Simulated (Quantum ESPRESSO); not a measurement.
# Near-edge structure at the O K edge of KNaSO4 (P-3m1)

Wanted: the O K-edge spectrum of KNaSO4 (P-3m1), site by site, with its photon-energy scale.

Method: X-ray absorption near-edge structure, plane-wave PAW LDA, one-electron final states by a Lanczos continued fraction, in Quantum ESPRESSO 7.5.

This is a report of a sequence of runs, with most program output left out.

### Step 1. Starting point

Symmetry: P-3m1, No. 164, trigonal system. Conventional cell: a = 5.684 Å, b = 5.684 Å, c = 7.260 Å, α = 90.00°, β = 90.00°, γ = 120.00°. Nearest to K lie 10 O at 2.54 to 3.07 Å. S has 4 O at 1.46 to 1.51 Å nearest. Na has 6 O at 2.81 Å nearest. Nearest to Na lie 6 O at 2.42 Å. O has 1 S at 1.46 Å and 1 K at 2.54 Å nearest. O has 1 S at 1.51 Å and 2 Na at 2.42 to 2.81 Å and 3 K at 2.87 to 3.07 Å nearest. Farther neighbours and most contacts between anions are not listed.

### Step 2. The field without a hole

The ground state comes first: it tells whether the system has a gap, which decides how the excited electron is treated.

The input, scf.in:

```
&control
   calculation='scf', prefix='x', pseudo_dir='../pp', outdir='tmp', tprnfor=.true.
/
&system
   ibrav=0, nat=14, ntyp=6, nbnd=59
   ecutwfc=62, ecutrho=360
   occupations='smearing', smearing='mv', degauss=0.015
/
&electrons
   conv_thr=1.4e-07, electron_maxstep=120
   mixing_beta=0.5
/
ATOMIC_SPECIES
K 1.0 K.lda-spn-kjpaw.UPF
S 1.0 S.lda-nl-kjpaw.UPF
Na 1.0 Na.lda-spnl-kjpaw.UPF
O3 1.0 O.lda-n-kjpaw.UPF
O4 1.0 O.lda-n-kjpaw.UPF
O 1.0 O.lda-n-kjpaw.UPF
CELL_PARAMETERS angstrom
  5.68383208 0.00000000 0.00000000
  -2.84191604 4.92234298 0.00000000
  0.00000000 0.00000000 7.25956800
ATOMIC_POSITIONS crystal
K    0.66666667 0.33333333 0.33570300
K    0.33333333 0.66666667 0.66429700
S    0.66666667 0.33333333 0.78453700
S    0.33333333 0.66666667 0.21546300
Na   0.00000000 0.00000000 0.00000000
Na   0.00000000 0.00000000 0.50000000
O3   0.33333333 0.66666667 0.01383500
O4   0.19010717 0.80989283 0.28860400
O    0.80989283 0.19010717 0.71139600
O    0.66666667 0.33333333 0.98616500
O    0.38021433 0.19010717 0.71139600
O    0.19010717 0.38021433 0.28860400
O    0.61978567 0.80989283 0.28860400
O    0.80989283 0.61978567 0.71139600
K_POINTS automatic
6 6 4 0 0 0
```

The input, K.lda-spn-kjpaw.ld1.in:

```
&input
   title='K', zed=19., rel=1, iswitch=3, dft='PZ',
   config='[Ar] 4s1 4p0 3d-1'
/
&inputp
   file_pseudopw='K.lda-spn-kjpaw.UPF', author='',
   lpaw=.true.,
   pseudotype=3,
   lloc=-1,
   rcloc=1.5,
   which_augfun='PSQ',
   rmatch_augfun_nc=.true.,
   nlcc=.true.,
   new_core_ps=.true.,
   rcore=1.0,
   tm=.true.,
   lgipaw_reconstruction=.true., use_paw_as_gipaw=.true.
/
6
3S  1  0  2.00  0.00  1.20  1.30  0.0
4S  2  0  1.00  0.00  1.20  1.30  0.0
3P  2  1  6.00  0.00  1.40  1.60  0.0
4P  3  1  0.00  0.00  1.40  1.60  0.0
3D  3  2  0.00  0.05  1.20  1.70  0.0
3D  3  2  0.00  1.00  1.20  1.70  0.0
```

The input, S.lda-nl-kjpaw.ld1.in:

```
&input
   title='S', zed=16., rel=1, iswitch=3, dft='PZ',
   config='[Ne] 3s2 3p4 3d-1'
/
&inputp
   file_pseudopw='S.lda-nl-kjpaw.UPF', author='',
   lpaw=.true.,
   pseudotype=3,
   lloc=2,
   which_augfun='PSQ',
   rmatch_augfun_nc=.true.,
   nlcc=.true.,
   new_core_ps=.true.,
   rcore=1.5,
   tm=.true.,
   lgipaw_reconstruction=.true., use_paw_as_gipaw=.true.
/
5
3S  1  0  2.00  0.00  1.50  1.70  0.0
3S  1  0  0.00  6.00  1.50  1.70  0.0
3P  2  1  4.00  0.00  1.50  1.70  0.0
3P  2  1  0.00  3.00  1.50  1.70  0.0
3D  3  2  0.00  1.50  1.60  1.60  0.0
```

The input, Na.lda-spnl-kjpaw.ld1.in:

```
&input
   title='Na', zed=11., rel=1, iswitch=3, dft='PZ',
   config='[Ne] 3s1 3p0'
/
&inputp
   file_pseudopw='Na.lda-spnl-kjpaw.UPF', author='',
   lpaw=.true.,
   pseudotype=3,
   lloc=-1,
   rcloc=1.0,
   which_augfun='PSQ',
   rmatch_augfun_nc=.true.,
   nlcc=.true.,
   new_core_ps=.true.,
   rcore=0.7,
   tm=.true.,
   lgipaw_reconstruction=.true., use_paw_as_gipaw=.true.
/
4
2S  1  0  2.00  0.00  1.00  1.25  0.0
3S  2  0  1.00  0.00  1.00  1.25  0.0
2P  2  1  6.00  0.00  0.90  1.30  0.0
3P  2  1  0.00 -1.80  0.90  1.30  0.0
```

The input, O.lda-n-kjpaw.ld1.in:

```
&input
   title='O', zed=8., rel=1, iswitch=3, dft='PZ',
   config='[He] 2s2 2p4'
/
&inputp
   file_pseudopw='O.lda-n-kjpaw.UPF', author='',
   lpaw=.true.,
   pseudotype=3,
   lloc=-1,
   rcloc=1.1,
   which_augfun='PSQ',
   rmatch_augfun_nc=.true.,
   nlcc=.true.,
   new_core_ps=.true.,
   rcore=0.7,
   tm=.true.,
   lgipaw_reconstruction=.true., use_paw_as_gipaw=.true.
/
4
2S  1  0  2.00  0.00  1.00  1.30  0.0
2S  1  0  0.00  1.00  1.00  1.30  0.0
2P  2  1  4.00  0.00  0.90  1.35  0.0
2P  2  1  0.00  0.05  0.90  1.35  0.0
```

The run is started by

```
$ OMP_NUM_THREADS=1 mpirun --oversubscribe --bind-to none -np 4 pw.x -nk 4 -in scf.in > scf.out
```

Wall time 2.3 min (4 MPI ranks of Intel Xeon 6975P-C (Granite Rapids), shared host); peak memory 0.47 GiB.

Absorbing atoms carry a label of their own (element plus a letter or digit), as the spectrum program needs them as separate species.

The mesh shows a gap of 4.81 eV, so the hole is first treated in a charged cell, without the excited electron.

### Step 3. Spectrum without a core hole, O atom 7

Without a hole the spectrum is the empty density of states of the right symmetry on the absorber, weighted by matrix elements. It needs only the small cell and serves as the baseline.

The absorber has 1 S at 1.46 Å (terminal, site symmetry 3m).

The input, xspectra.in:

```
&input_xspectra
   calculation='xanes_dipole', edge='K'
   prefix='x', outdir='tmp', xiabs=4, xe0=5.2017
   xonly_plot=.false., x_save_file='xanes.sav'
   xniter=3000, xcheck_conv=20, xerror=0.005
   xcoordcrys=.false., xepsilon(1)=1, xepsilon(2)=0, xepsilon(3)=0
/
&plot
   xnepoint=413, xemin=-10, xemax=45, terminator=.true., cut_occ_states=.true.
   xgamma=0.4
/
&pseudos
   filecore='../O.wfc'
/
&cut_occ
   cut_desmooth=0.1, cut_stepl=0.05, cut_stepu=0.05, cut_ierror=1e-5
/
5 5 3 0 0 0
```

The run is started by

```
$ OMP_NUM_THREADS=1 mpirun --oversubscribe --bind-to none -np 4 xspectra.x -nk 4 -in xspectra.in > xspectra.out
```

Elapsed: 4.8 min, on 4 MPI ranks; peak memory 0.25 GiB.

The O K spectrum, O atom 7, no core hole (energy from the lowest empty level; intensity scaled to a mean of 1 over the first 20 eV; the points at xe0, where the cut of filled states can leave a spike, are interpolated; polarised curves are means over the symmetry-equivalent atoms):

```
E (eV)  isotropic  ε ⊥ c  ε ∥ c
  -2.0       0.04   0.04   0.05
  -1.5       0.05   0.05   0.06
  -1.0       0.06   0.05   0.07
  -0.5       0.08   0.07   0.09
   0.0       0.10   0.09   0.13
   0.5       0.15   0.13   0.20
   1.0       0.24   0.21   0.30
   1.5       0.39   0.34   0.50
   2.0       0.60   0.52   0.75
   2.5       0.88   0.78   1.08
   3.0       1.18   1.08   1.39
   3.5       1.60   1.50   1.81
   4.0       2.30   2.18   2.55
   4.5       2.67   2.25   3.50
   5.0       2.60   1.89   4.01
   5.5       2.02   1.68   2.70
   6.0       1.93   2.04   1.71
   6.5       1.87   2.00   1.61
   7.0       1.56   1.29   2.08
   7.5       1.40   0.98   2.25
   8.0       1.17   0.88   1.74
   8.5       1.05   0.76   1.63
   9.0       0.92   0.71   1.33
   9.5       0.86   0.75   1.06
  10.0       0.93   0.86   1.07
  10.5       0.83   0.78   0.93
  11.0       0.73   0.80   0.58
  11.5       0.79   0.93   0.52
  12.0       0.80   0.94   0.51
  12.5       0.71   0.80   0.52
  13.0       0.71   0.76   0.61
  13.5       0.73   0.85   0.47
  14.0       0.86   1.03   0.52
  14.5       0.88   1.00   0.62
  15.0       0.63   0.69   0.51
  15.5       0.56   0.61   0.44
  16.0       0.60   0.65   0.48
  16.5       0.63   0.69   0.51
  17.0       0.66   0.74   0.49
  17.5       0.66   0.71   0.55
  18.0       0.57   0.59   0.53
  18.5       0.63   0.62   0.66
  19.0       0.66   0.58   0.81
  19.5       0.72   0.61   0.93
  20.0       0.74   0.61   1.02
  20.5       0.91   0.77   1.18
  21.0       1.08   1.02   1.19
  21.5       1.15   1.12   1.19
  22.0       0.95   0.88   1.09
  22.5       0.85   0.83   0.88
  23.0       0.76   0.72   0.83
  23.5       0.73   0.68   0.83
  24.0       0.73   0.63   0.93
  24.5       0.78   0.62   1.09
  25.0       0.77   0.58   1.16
  25.5       0.73   0.48   1.23
  26.0       0.76   0.40   1.47
  26.5       0.78   0.41   1.52
  27.0       0.79   0.45   1.47
  27.5       0.72   0.43   1.28
  28.0       0.67   0.46   1.07
  28.5       0.72   0.52   1.11
  29.0       0.65   0.54   0.86
  29.5       0.65   0.57   0.81
  30.0       0.66   0.60   0.80
  30.5       0.69   0.62   0.83
  31.0       0.65   0.61   0.71
  31.5       0.63   0.59   0.70
  32.0       0.60   0.55   0.70
```

Main maxima below 24 eV (height): 4.8 eV (2.80), 10.2 eV (0.93), 11.8 eV (0.82), 14.4 eV (0.90), 17.2 eV (0.68) and 21.4 eV (1.16). A K edge sees empty p states on the absorber.

### Step 4. Another broadening

The final state's lifetime shortens with energy, so measured features broaden above the edge; the saved Lanczos coefficients are redrawn with a width that grows.

The input, xspectra_plot.in:

```
&input_xspectra
   calculation='xanes_dipole', edge='K'
   prefix='x', outdir='tmp', xiabs=4, xe0=5.2017
   xonly_plot=.true., x_save_file='xanes.sav'
   xniter=3000, xcheck_conv=20, xerror=0.005
   xcoordcrys=.false., xepsilon(1)=1, xepsilon(2)=0, xepsilon(3)=0
/
&plot
   xnepoint=413, xemin=-10, xemax=45, terminator=.true., cut_occ_states=.true.
   gamma_mode='variable', gamma_energy(1)=4, gamma_energy(2)=25, gamma_value(1)=0.3, gamma_value(2)=2.5
/
&pseudos
   filecore='../O.wfc'
/
&cut_occ
   cut_desmooth=0.1, cut_stepl=0.05, cut_stepu=0.05, cut_ierror=1e-5
/
5 5 3 0 0 0
```

The run is started by

```
$ OMP_NUM_THREADS=1 xspectra.x -in xspectra_plot.in > xspectra_plot.out
```

Run time: 3.9 s. Hardware: 1 MPI rank; peak memory 0.05 GiB.

With a Lorentzian half width 0.3 eV up to 4 eV, rising linearly to 2.5 eV at 25 eV (counted from xe0, 2.4 eV below the zero used here), the maxima are 4.7 eV (2.45) and 21.4 eV (0.80).

### Step 5. Spectrum without a core hole, O atom 8

The absorber has 1 S at 1.51 Å (terminal, site symmetry m).

xspectra.in, as its differences from that of step 3:

```diff
@@ -2,3 +2,3 @@
    calculation='xanes_dipole', edge='K'
-   prefix='x', outdir='tmp', xiabs=4, xe0=5.2017
+   prefix='x', outdir='tmp', xiabs=5, xe0=5.2017
    xonly_plot=.false., x_save_file='xanes.sav'
```

The run is started by

```
$ OMP_NUM_THREADS=1 mpirun --oversubscribe --bind-to none -np 4 xspectra.x -nk 4 -in xspectra.in > xspectra.out
```

Wall time 7.9 min (4 MPI ranks); peak memory 0.25 GiB; 31 min of CPU time.

The O K spectrum, O atom 8, no core hole (energy from the lowest empty level; intensity scaled to a mean of 1 over the first 20 eV; the points at xe0, where the cut of filled states can leave a spike, are interpolated; polarised curves are means over the symmetry-equivalent atoms):

```
E (eV)  isotropic  ε ⊥ c  ε ∥ c
  -2.0       0.04   0.04   0.04
  -1.0       0.06   0.06   0.06
   0.0       0.10   0.10   0.09
   1.0       0.22   0.23   0.19
   2.0       0.49   0.53   0.40
   3.0       1.12   1.11   1.13
   4.0       2.78   2.56   3.22
   5.0       2.39   2.54   2.09
   6.0       2.09   2.50   1.27
   7.0       1.34   1.54   0.96
   8.0       1.09   1.21   0.86
   9.0       0.86   0.90   0.78
  10.0       0.73   0.74   0.72
  11.0       0.79   0.75   0.85
  12.0       0.92   0.77   1.21
  13.0       0.66   0.59   0.80
  14.0       0.83   0.79   0.92
  15.0       0.80   0.76   0.90
  16.0       0.73   0.69   0.82
  17.0       0.60   0.54   0.71
  18.0       0.58   0.52   0.69
  19.0       0.62   0.61   0.64
  20.0       0.68   0.74   0.55
  21.0       0.91   1.04   0.66
  22.0       0.92   1.02   0.72
  23.0       0.73   0.79   0.63
  24.0       0.61   0.66   0.52
  25.0       0.57   0.63   0.45
  26.0       0.53   0.56   0.45
  27.0       0.60   0.68   0.45
  28.0       0.60   0.68   0.46
  29.0       0.56   0.60   0.48
  30.0       0.53   0.57   0.46
  31.0       0.54   0.57   0.48
  32.0       0.52   0.55   0.47
```

Main maxima below 24 eV (height): 4.3 eV (3.01), 5.8 eV (2.13), 11.8 eV (0.94), 14.4 eV (0.92) and 21.5 eV (0.96). 

### Step 6. Another broadening

xspectra_plot.in, as its differences from that of step 4:

```diff
@@ -2,3 +2,3 @@
    calculation='xanes_dipole', edge='K'
-   prefix='x', outdir='tmp', xiabs=4, xe0=5.2017
+   prefix='x', outdir='tmp', xiabs=5, xe0=5.2017
    xonly_plot=.true., x_save_file='xanes.sav'
```

The run is started by

```
$ OMP_NUM_THREADS=1 xspectra.x -in xspectra_plot.in > xspectra_plot.out
```

The job ended after 5.9 s (1 MPI rank; peak memory 0.05 GiB).

With a Lorentzian half width 0.3 eV up to 4 eV, rising linearly to 2.5 eV at 25 eV (counted from xe0, 2.4 eV below the zero used here), the maxima are 4.3 eV (2.70) and 21.2 eV (0.73).

### Step 7. Cell without a hole, the energy reference

The photon energy needs a difference of total energies, so the cell and mesh of the coming hole run are first run without a hole.

The input, scf.in:

```
&control
   calculation='scf', prefix='x', pseudo_dir='../pp', outdir='tmp', tprnfor=.true.
/
&system
   ibrav=0, nat=14, ntyp=4, nbnd=52
   ecutwfc=62, ecutrho=360
   occupations='fixed'
/
&electrons
   conv_thr=1.4e-07, electron_maxstep=120
   mixing_beta=0.5
/
ATOMIC_SPECIES
K 1.0 K.lda-spn-kjpaw.UPF
S 1.0 S.lda-nl-kjpaw.UPF
Na 1.0 Na.lda-spnl-kjpaw.UPF
O 1.0 O.lda-n-kjpaw.UPF
CELL_PARAMETERS angstrom
  -2.84191604 -4.92234298 0.00000000
  -5.68383208 0.00000000 0.00000000
  0.00000000 0.00000000 -7.25956800
ATOMIC_POSITIONS crystal
K    0.66666667 0.66666667 0.66429700
K    0.33333333 0.33333333 0.33570300
S    0.66666667 0.66666667 0.21546300
S    0.33333333 0.33333333 0.78453700
Na   0.00000000 0.00000000 0.00000000
Na   0.00000000 0.00000000 0.50000000
O    0.33333333 0.33333333 0.98616500
O    0.19010717 0.61978567 0.71139600
O    0.80989283 0.38021433 0.28860400
O    0.66666667 0.66666667 0.01383500
O    0.80989283 0.80989283 0.28860400
O    0.61978567 0.19010717 0.71139600
O    0.19010717 0.19010717 0.71139600
O    0.38021433 0.80989283 0.28860400
K_POINTS automatic
4 4 3 0 0 0
```

The run is started by

```
$ OMP_NUM_THREADS=1 mpirun --oversubscribe --bind-to none -np 4 pw.x -nk 4 -in scf.in > scf.out
```

Run time: 52 s. Hardware: 4 MPI ranks; peak memory 0.36 GiB; 3.4 min of CPU time.

Reference energy: -79441.860 eV with the cores included.

### Step 8. The atom with a core hole

The frozen core must hold the hole, so the absorber gets a data set of its own.

The input, O.lda-n-kjpaw-1sch.ld1.in:

```
&input
   title='O', zed=8., rel=1, iswitch=3, dft='PZ',
   config='1s1 2s2 2p5'
/
&inputp
   file_pseudopw='O.lda-n-kjpaw-1sch.UPF', author='',
   lpaw=.true.,
   pseudotype=3,
   lloc=-1,
   rcloc=1.1,
   which_augfun='PSQ',
   rmatch_augfun_nc=.true.,
   nlcc=.true.,
   new_core_ps=.true.,
   rcore=0.7,
   tm=.true.,
   zval=7,
   lgipaw_reconstruction=.true., use_paw_as_gipaw=.true.
/
4
2S  1  0  2.00  0.00  1.00  1.30  0.0
2S  1  0  0.00  1.00  1.00  1.30  0.0
2P  2  1  5.00  0.00  0.90  1.35  0.0
2P  2  1  0.00  0.05  0.90  1.35  0.0
```

The run is started by

```
$ ld1.x < O.lda-n-kjpaw-1sch.ld1.in > O.lda-n-kjpaw-1sch.ld1.out
```

Run time: 0.72 s. Hardware: 1 MPI rank; peak memory 0.12 GiB.

Removing the core electron and adding it to the valence shell costs the free atom 530.6 eV.

### Step 9. Cell with FCH, O atom 7

The holes are 5.7 Å apart. The excited electron is left out and a uniform background balances the charge.

scf.in, as its differences from that of step 7:

```diff
@@ -4,5 +4,6 @@
 &system
-   ibrav=0, nat=14, ntyp=4, nbnd=52
+   ibrav=0, nat=14, ntyp=5, nbnd=52
    ecutwfc=62, ecutrho=360
    occupations='fixed'
+   tot_charge=1
 /
@@ -16,2 +17,3 @@
 Na 1.0 Na.lda-spnl-kjpaw.UPF
+O0 1.0 O.lda-n-kjpaw-1sch.UPF
 O 1.0 O.lda-n-kjpaw.UPF
@@ -28,3 +30,3 @@
 Na   0.00000000 0.00000000 0.50000000
-O    0.33333333 0.33333333 0.98616500
+O0   0.33333333 0.33333333 0.98616500
 O    0.19010717 0.61978567 0.71139600
```

The run is started by

```
$ OMP_NUM_THREADS=1 mpirun --oversubscribe --bind-to none -np 4 pw.x -nk 4 -in scf.in > scf.out
```

Wall time 44 s (4 MPI ranks); peak memory 0.37 GiB; 2.9 min of CPU time.

Energy with the hole: -78912.272 eV, cores included.

### Step 10. Spectrum with FCH, O atom 7

The Lanczos recursion gives the spectrum without computing empty bands; each polarisation needs a run of its own on the full k mesh. xe0 is set between filled and empty states, and states below it are cut. The file of filecore holds the core orbital, taken from the hole-free data set.

xspectra.in, as its differences from that of step 5:

```diff
@@ -2,3 +2,3 @@
    calculation='xanes_dipole', edge='K'
-   prefix='x', outdir='tmp', xiabs=5, xe0=5.2017
+   prefix='x', outdir='tmp', xiabs=4, xe0=5.3306
    xonly_plot=.false., x_save_file='xanes.sav'
```

xspectra_1.in, as its differences from xspectra.in of step 10:

```diff
@@ -5,3 +5,3 @@
    xniter=3000, xcheck_conv=20, xerror=0.005
-   xcoordcrys=.false., xepsilon(1)=1, xepsilon(2)=0, xepsilon(3)=0
+   xcoordcrys=.false., xepsilon(1)=0, xepsilon(2)=0, xepsilon(3)=1
 /
```

The run is started by

```
$ OMP_NUM_THREADS=1 mpirun --oversubscribe --bind-to none -np 4 xspectra.x -nk 4 -in xspectra.in > xspectra.out
```

Wall time 4.4 min (4 MPI ranks); peak memory 0.24 GiB.

The O K spectrum, O atom 7, full core hole (charged cell) (energy from the lowest empty level; intensity scaled to a mean of 1 over the first 20 eV; the points at xe0, where the cut of filled states can leave a spike, are interpolated; polarised curves are means over the symmetry-equivalent atoms):

```
E (eV)  isotropic  ε ⊥ c  ε ∥ c
  -2.0       0.10   0.05   0.18
  -1.0       0.17   0.08   0.36
   0.0       0.52   0.15   1.26
   1.0       2.23   0.41   5.89
   2.0       2.79   2.15   4.08
   3.0       2.17   2.40   1.72
   4.0       1.40   1.28   1.63
   5.0       1.05   0.97   1.20
   6.0       1.06   1.11   0.97
   7.0       0.89   0.75   1.18
   8.0       0.63   0.53   0.83
   9.0       0.68   0.64   0.74
  10.0       0.86   0.92   0.75
  11.0       0.76   0.91   0.46
  12.0       0.53   0.60   0.37
  13.0       0.57   0.54   0.63
  14.0       0.62   0.67   0.51
  15.0       0.59   0.59   0.59
  16.0       0.58   0.56   0.60
  17.0       0.62   0.56   0.74
  18.0       0.62   0.51   0.82
  19.0       0.78   0.64   1.07
  20.0       0.99   0.69   1.57
  21.0       1.16   1.06   1.35
  22.0       0.91   0.86   1.00
  23.0       0.72   0.65   0.86
  24.0       0.73   0.53   1.12
  25.0       0.74   0.48   1.24
  26.0       0.62   0.36   1.12
  27.0       0.53   0.41   0.77
  28.0       0.53   0.48   0.64
  29.0       0.56   0.58   0.51
  30.0       0.57   0.62   0.47
  31.0       0.56   0.59   0.49
  32.0       0.50   0.52   0.47
```

Main maxima below 24 eV (height): 1.3 eV (2.46), 2.3 eV (3.12), 5.9 eV (1.07), 10.2 eV (0.89), 14.1 eV (0.63) and 20.9 eV (1.16). 

The hole costs E(hole) − E(ground) = 529.59 eV, and the lowest empty level of the hole cell lies at 7.27 eV, which puts the zero at 536.86 eV. One term is added: -8.83 eV, since the hole is spin-paired here and a spin-polarised one costs that much less in the free atom (computed apart). The photon energy is then 528.03 eV. The functional and the charged cell's background leave an error in such absolute values: in the free atom LDA prices this hole 4.1 eV below PBE (computed apart), and PBE is itself good to a few eV.

### Step 11. Another broadening

xspectra_plot.in, as its differences from that of step 6:

```diff
@@ -2,3 +2,3 @@
    calculation='xanes_dipole', edge='K'
-   prefix='x', outdir='tmp', xiabs=5, xe0=5.2017
+   prefix='x', outdir='tmp', xiabs=4, xe0=5.3306
    xonly_plot=.true., x_save_file='xanes.sav'
```

The run is started by

```
$ OMP_NUM_THREADS=1 xspectra.x -in xspectra_plot.in > xspectra_plot.out
```

The job ended after 3.7 s (1 MPI rank; peak memory 0.05 GiB).

With a Lorentzian half width 0.3 eV up to 4 eV, rising linearly to 2.5 eV at 25 eV (counted from xe0, 1.9 eV below the zero used here), the maxima are 1.1 eV (2.72), 2.2 eV (3.29) and 20.8 eV (0.79).

### Step 12. Another broadening

The saved Lanczos coefficients are redrawn with another constant width, to see how the features depend on it.

xspectra_plot.in, as its differences from that of step 11:

```diff
@@ -9,3 +9,3 @@
    xnepoint=413, xemin=-10, xemax=45, terminator=.true., cut_occ_states=.true.
-   gamma_mode='variable', gamma_energy(1)=4, gamma_energy(2)=25, gamma_value(1)=0.3, gamma_value(2)=2.5
+   xgamma=0.15
 /
```

Elapsed: 3.8 s, on 1 MPI rank; peak memory 0.05 GiB.

With a Lorentzian half width 0.15 eV, the maxima are 1.1 eV (3.68), 2.2 eV (4.12), 2.7 eV (3.88), 3.8 eV (1.46), 4.3 eV (1.51) and 20.9 eV (1.29).

[end of part 1 of 2]

[Logs are printed without paths, hosts, clocks, repeated set-up lines and the standing remarks that a program may print on its own settings, such as how far it seeks lower states.]

[Hosts, paths, dates, database ids (printed as entryN), source tags and the programs' standing remarks are cut or masked in the printed files.]

[Lists of maxima count a maximum above −3 eV only where it reaches 4 % of the highest in the window and stands out from its surroundings by 2 % of it (1.5 % where it reaches 55 %); shoulders and weaker maxima are passed over, and of the rest the first, up to two pre-edge ones and the few strongest are named.]
